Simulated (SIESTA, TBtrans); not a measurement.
# point contact of two Al(111) tips, apexes (Al and Al) 3.21 Å apart as built, 3 x 3 cell (relaxed at zero bias, lead layers held): electron transport, part 3 of 3

The experiment to be met: the first peak of the conductance histogram of aluminium at 4.2 K lies at about 0.8 G0 and is taken as a one-atom contact (Quantum properties of atomic-sized conductors (review, 2002), arXiv cond-mat/0208239). Which level of theory is enough for the transmission of point contact of two Al(111) tips, apexes (Al and Al) 3.21 Å apart as built, 3 x 3 cell (relaxed at zero bias, lead layers held)? The current runs along the third cell vector; the first and last atoms are layers of the leads.

SIESTA 5.4.2 and TBtrans 5.4.2; PBE, numerical atomic orbitals (SZP), PseudoDojo norm-conserving files converted to PSML; other levels are named step by step (the session's first sound run).

So far, transmission at the Fermi level: step 5 (transmission at zero bias, case PBE, SZP, periodic) 1.11; step 7 (case basis SZ) 1.14. Also open channels of the lead: step 5 12.1.

### Step 8. Self-consistent junction, 0 V, case functional LDA

This step: LDA, numerical atomic orbitals (SZP), PseudoDojo norm-conserving files converted to PSML; periodic run of the junction (SIESTA 5.4.2).

Changed here: functional LDA. The functional moves the levels of the channel against the Fermi level. The electrode was run again at this level first.

File DEV.fdf:

```
SystemLabel DEV
NumberOfAtoms 71
NumberOfSpecies 1
%block ChemicalSpeciesLabel
  1 13 Al
%endblock ChemicalSpeciesLabel
LatticeConstant 1.0 Ang
%block LatticeVectors
  8.570134 0.000000 0.000000
  4.285067 7.421954 0.000000
  0.000000 0.000000 26.301701
%endblock LatticeVectors
AtomicCoordinatesFormat Ang
%block AtomicCoordinatesAndAtomicSpecies
  0.000000 0.000000 1.166248 1
  1.428356 2.473985 1.166248 1
  2.856711 4.947969 1.166248 1
  2.856711 0.000000 1.166248 1
  4.285067 2.473985 1.166248 1
  5.713423 4.947969 1.166248 1
  5.713423 0.000000 1.166248 1
  7.141778 2.473985 1.166248 1
  8.570134 4.947969 1.166248 1
  1.428356 0.824662 3.498743 1
  2.856711 3.298646 3.498743 1
  4.285067 5.772631 3.498743 1
  4.285067 0.824662 3.498743 1
  5.713423 3.298646 3.498743 1
  7.141778 5.772631 3.498743 1
  7.141778 0.824662 3.498743 1
  8.570134 3.298646 3.498743 1
  9.998490 5.772631 3.498743 1
  2.856711 1.649323 5.831238 1
  4.285067 4.123308 5.831238 1
  5.713423 6.597292 5.831238 1
  5.713423 1.649323 5.831238 1
  7.141778 4.123308 5.831238 1
  8.570134 6.597292 5.831238 1
  8.570134 1.649323 5.831238 1
  9.998490 4.123308 5.831238 1
  11.426846 6.597292 5.831238 1
  5.714014 5.018607 8.142283 1
  4.224480 2.439005 8.142180 1
  7.203248 2.439178 8.142283 1
  5.713407 3.298637 10.426679 1
  5.713432 3.298651 13.533035 1
  5.714020 5.025030 15.820687 1
  4.218853 2.435756 15.820765 1
  7.208813 2.435972 15.820687 1
  2.856711 1.649323 18.137969 1
  4.285067 4.123308 18.137969 1
  5.713423 6.597292 18.137969 1
  5.713423 1.649323 18.137969 1
  7.141778 4.123308 18.137969 1
  8.570134 6.597292 18.137969 1
  8.570134 1.649323 18.137969 1
  9.998490 4.123308 18.137969 1
  11.426846 6.597292 18.137969 1
  0.000000 0.000000 20.470464 1
  1.428356 2.473985 20.470464 1
  2.856711 4.947969 20.470464 1
  2.856711 0.000000 20.470464 1
  4.285067 2.473985 20.470464 1
  5.713423 4.947969 20.470464 1
  5.713423 0.000000 20.470464 1
  7.141778 2.473985 20.470464 1
  8.570134 4.947969 20.470464 1
  1.428356 0.824662 22.802959 1
  2.856711 3.298646 22.802959 1
  4.285067 5.772631 22.802959 1
  4.285067 0.824662 22.802959 1
  5.713423 3.298646 22.802959 1
  7.141778 5.772631 22.802959 1
  7.141778 0.824662 22.802959 1
  8.570134 3.298646 22.802959 1
  9.998490 5.772631 22.802959 1
  2.856711 1.649323 25.135454 1
  4.285067 4.123308 25.135454 1
  5.713423 6.597292 25.135454 1
  5.713423 1.649323 25.135454 1
  7.141778 4.123308 25.135454 1
  8.570134 6.597292 25.135454 1
  8.570134 1.649323 25.135454 1
  9.998490 4.123308 25.135454 1
  11.426846 6.597292 25.135454 1
%endblock AtomicCoordinatesAndAtomicSpecies
XC.Functional LDA
XC.Authors PW92
PAO.BasisSize SZP
PAO.EnergyShift 0.01 Ry
PAO.SplitNorm 0.15
Mesh.Cutoff 250 Ry
ElectronicTemperature 300 K
Spin non-polarized
MaxSCFIterations 200
SCF.MustConverge true
SCF.DM.Tolerance 0.0001
SCF.H.Tolerance 0.001 eV
SCF.Mixer.Method Pulay
SCF.Mixer.Weight 0.05
SCF.Mixer.History 10
WriteMullikenPop 1
%block kgrid.MonkhorstPack
  3 0 0 0.0
  0 3 0 0.0
  0 0 1 0.0
%endblock kgrid.MonkhorstPack
%block TS.Elecs
  Left
  Right
%endblock TS.Elecs
%block TS.Elec.Left
  HS ELEC.TSHS
  chemical-potential Left
  semi-inf-direction -A3
  electrode-position 1
  bulk false
  Eta 0.0001 eV
  Out-of-core true
  tbt.Out-of-core false
%endblock TS.Elec.Left
%block TS.Elec.Right
  HS ELEC.TSHS
  chemical-potential Right
  semi-inf-direction +A3
  electrode-position end -1
  bulk false
  Eta 0.0001 eV
  Out-of-core true
  tbt.Out-of-core false
%endblock TS.Elec.Right
%block TS.ChemPots
  Left
  Right
%endblock TS.ChemPots
%block TS.ChemPot.Left
  mu V/2
  contour.eq
    begin
      C-Left
      T-Left
    end
%endblock TS.ChemPot.Left
%block TS.Contour.C-Left
  part circle
  from -30.0 eV + V/2 to -10 kT + V/2
  points 25
  method g-legendre
%endblock TS.Contour.C-Left
%block TS.Contour.T-Left
  part tail
  from prev to inf
  points 10
  method g-fermi
%endblock TS.Contour.T-Left
%block TS.ChemPot.Right
  mu -V/2
  contour.eq
    begin
      C-Right
      T-Right
    end
%endblock TS.ChemPot.Right
%block TS.Contour.C-Right
  part circle
  from -30.0 eV - V/2 to -10 kT - V/2
  points 25
  method g-legendre
%endblock TS.Contour.C-Right
%block TS.Contour.T-Right
  part tail
  from prev to inf
  points 10
  method g-fermi
%endblock TS.Contour.T-Right
TS.Elecs.Neglect.Principal true
TS.Contours.Eq.Pole 2.5 eV
%block TS.Contours.nEq
  neq
%endblock TS.Contours.nEq
%block TS.Contour.nEq.neq
  part line
  from -|V|/2 - 5 kT to |V|/2 + 5 kT
  delta 0.02 eV
  method mid-rule
%endblock TS.Contour.nEq.neq
SaveElectrostaticPotential true
DM.UseSaveDM true
SolutionMethod diagon
TS.HS.Save true
```

Command:

```
$ OMP_NUM_THREADS=1 mpirun -n 8 siesta DEV.fdf > lda.scf0.out
```

Log:

```text
[...]
initatomlists: Number of atoms, orbitals, and projectors:     71   639  1278
siesta: k-grid: Number of k-points = 5
Attempting to read DM from file... Failed...
InitMesh: MESH = 72 x 72 x 256 = 1327104
[...]
iscf     Eharris(eV)        E_KS(eV)     FreeEng(eV)     dDmax    Ef(eV) dHmax(eV)
[...]
scf:   15    -4526.840241    -4526.840227    -4526.925882  0.000084 -4.539676  0.002319
   scf:   16    -4526.840270    -4526.840250    -4526.925891  0.000149 -4.539826  0.001242
   scf:   17    -4526.840261    -4526.840255    -4526.925893  0.000031 -4.539833  0.001026
   scf:   18    -4526.840284    -4526.840270    -4526.925896  0.000097 -4.539790  0.000389
[...]
SCF Convergence by DM+H criterion
max |DM_out - DM_in|         :     0.0000971062
max |H_out - H_in|      (eV) :     0.0003885357
SCF cycle converged after 18 iterations
siesta:         Total =   -4526.840270
siesta:         Fermi =      -4.539790
dhscf: Vacuum level (max, mean) =   -0.263729   -0.364929 eV
Job completed
```

The job ended after 67 s (8 MPI ranks of Arm Neoverse V2, shared host; peak memory 2.5 GiB).

The largest force on an atom between the electrode layers is 0.55 eV/Å; atoms there that the relaxation held count too.

### Step 9. Transmission at zero bias, case functional LDA

This step: LDA, numerical atomic orbitals (SZP), PseudoDojo norm-conserving files converted to PSML; Hamiltonian of the periodic cell between leads' self-energies (TBtrans 5.4.2).

File TBT.fdf:

```
TS.Voltage 0 eV
TBT.HS DEV.TSHS
%block TBT.k
  4 0 0 0.0
  0 4 0 0.0
  0 0 1 0.0
%endblock TBT.k
%block TBT.Contour.line
  from -0.62 eV to 0.62 eV
  delta 0.04 eV
  method mid-rule
%endblock TBT.Contour.line
TBT.T.Bulk true
TBT.DOS.Gf true
TBT.T.Eig 5
TBT.Elecs.Eta 0.0001 eV
%include DEV.fdf
```

Command:

```
$ OMP_NUM_THREADS=1 mpirun -n 8 tbtrans TBT.fdf > lda.tbt0.out
```

Log:

```text
[set-up: chosen lines alone; mixer, timer, moment and ruler lines and repeats of a warning are left out throughout]
                           *  WELCOME TO TBtrans  *
reinit: Reading from file TBT.fdf
reinit: System Label: DEV
tbt: Number of transport k-points = 10
tbt: Electronic temperature (reference)             =  300.0000 K
tbt: No applied bias
tbt:           >> Electrodes <<
tbt: >> Left
tbt:   Chemical shift                               =    0.000000 eV
tbt:   Electronic temperature                       =  300.000000 K
[...]
Overlap          :  S(169,12166)|@R=2 =   0.00
 Right principal cell is extending out with 3456 elements:
    Atom 2 connects with atom 19
    Orbital 16 connects with orbital 169
    Hamiltonian value: |H(16,18394)|@R=-2 =  0.647E-07 eV
    Overlap          :  S(16,18394)|@R=-2 =   0.00
Region (17): [A]-device
  [ 28 -- 44 ]
  [ 1 -- 27 ]
  [ 28 -- 32 ]
  [ 45 -- 71 ]
  [ 32 -- 44 ]
Region (2): [TRI] device region
tbt: [memory] sum of electrode and sparse: 38.487 MB
tbt: Estimated file size of DEV.TBT.nc: 792.918 kB
[...]
Currents (ensure entire Fermi function window):
Left -> Right, V [V] / I [A]:  0.00000     V /  0.00000     A
Left -> Right, V [V] / P [W]:  0.00000     V /  0.00000     W
```

Elapsed: 55 s, on 8 MPI ranks; peak memory 0.75 GiB.

One spin. Transmission against energy, zero at the Fermi level:

```
energy (eV)  transmission
     -0.600          1.06
     -0.560          1.06
     -0.520          1.07
     -0.480          1.08
     -0.440          1.08
     -0.400          1.08
     -0.360          1.08
     -0.320          1.09
     -0.280          1.09
     -0.240          1.10
     -0.200          1.11
     -0.160          1.12
     -0.120          1.14
     -0.080          1.16
     -0.040          1.10
      0.000          1.12
      0.040          1.13
      0.080          1.14
      0.120          1.15
      0.160          1.15
      0.200          1.17
      0.240          1.18
      0.280          1.18
      0.320          1.20
      0.360          1.17
      0.400          1.17
      0.440          1.17
      0.480          1.18
      0.520          1.19
      0.560          1.21
      0.600          1.22
```

The conductance is 1.12 G0, 1.0 % over that of the case PBE, SZP, periodic. The largest eigenchannels at the Fermi level pass 0.99, 0.072 and 0.051 (means over the transverse mesh).

### Step 10. The ladder of levels

This step: transmission of one junction over levels of basis, functional and code, with cost (SIESTA post-processed).

The levels are set side by side. They share one geometry, unless a row names other leads, so they differ by the settings that each row names.

Times from shared hosts. Ladder, by row:

```
             level  program  T at E_F, sum over listed spins  conductance (G0)  r.m.s. of T(E) from the first row  core-minutes, all zero-bias steps
PBE, SZP, periodic  TBtrans                            1.108              1.11                                  0                               17.9
          basis SZ  TBtrans                             1.14             1.124                            0.02245                               3.16
    functional LDA  TBtrans                            1.115             1.121                            0.02005                              17.72
```

1e-10 stands for smaller values and for energies where a level's lead has no channel. Table of transmission by energy, zero at the Fermi level:

```
energy (eV)  PBE, SZP, periodic  basis SZ  functional LDA
     -0.600                1.04      1.06            1.06
     -0.560                1.05      1.07            1.06
     -0.480                1.06      1.07            1.08
     -0.440                1.07      1.07            1.08
     -0.360                1.08      1.08            1.08
     -0.320                1.08      1.08            1.09
     -0.240                1.10      1.09            1.10
     -0.200                1.11      1.09            1.11
     -0.160                1.12      1.10            1.12
     -0.120                1.18      1.11            1.14
     -0.080                1.09      1.12            1.16
     -0.040                1.09      1.13            1.10
      0.000                1.11      1.14            1.12
      0.040                1.12      1.10            1.13
      0.080                1.13      1.12            1.14
      0.160                1.15      1.14            1.15
      0.200                1.15      1.15            1.17
      0.240                1.17      1.16            1.18
      0.280                1.18      1.16            1.18
      0.320                1.15      1.17            1.20
      0.360                1.15      1.18            1.17
      0.440                1.16      1.19            1.17
      0.480                1.17      1.20            1.18
      0.560                1.19      1.21            1.21
      0.600                1.21      1.22            1.22
```

### Step 11. What came out

```yaml
conductance_pbe_szp_periodic: 1.11 G₀
conductance_basis_sz: 1.12 G₀
conductance_functional_lda: 1.12 G₀
largest_force_component_left_on_a_free_atom_in_the_relaxation_shown_at_its_settings: 0.0286 eV/Å
```

The conductance is 1.11 G0 by PBE, SZP, periodic and spans 1.11 (PBE, SZP, periodic) to 1.12 G0 (basis SZ) over the 3 levels of the ladder counted here; side tests aren't counted. So the choice hardly matters here. Against the experiment, the case PBE, SZP, periodic gives 1.11 G0, which is higher; 0 of the 3 cases fall between 0.7 and 0.9 G0. A histogram averages over many geometries, of which this is one. Among rungs that give a conductance the cost spans 3.2 to 18 core-minutes on shared hosts, where costs within about 30 % count as alike and the number of cycles enters too; among the ladder's rungs the cheapest within 10 % of the conductance by PBE, SZP, periodic is basis SZ, a match at the Fermi level that need not hold over the whole curve. The lower face lies in the electrode layer itself, so the junction's own Hamiltonian is kept there and the leads enter by their self-energies alone. The transverse mesh and the energy step were not refined, so the conductance is not shown to be converged. After the relaxation the apexes stand 3.11 Å apart. Of the session's 11 records, 2 are not shown: repeated electrode runs and relaxations, cycles of the same form as earlier ones, some side tests of settings, or summaries that rest on unsound runs.

[Logs are printed without paths, hosts, clocks, repeated set-up lines and the standing remarks that a program may print on its own settings, such as how far it seeks lower states.]

[Hosts, paths, dates, database ids (printed as entryN), source tags and the programs' standing remarks are cut or masked in the printed files.]

[The hand estimate by Mott's formula is printed only where it lies within 25 % of the full integral.]
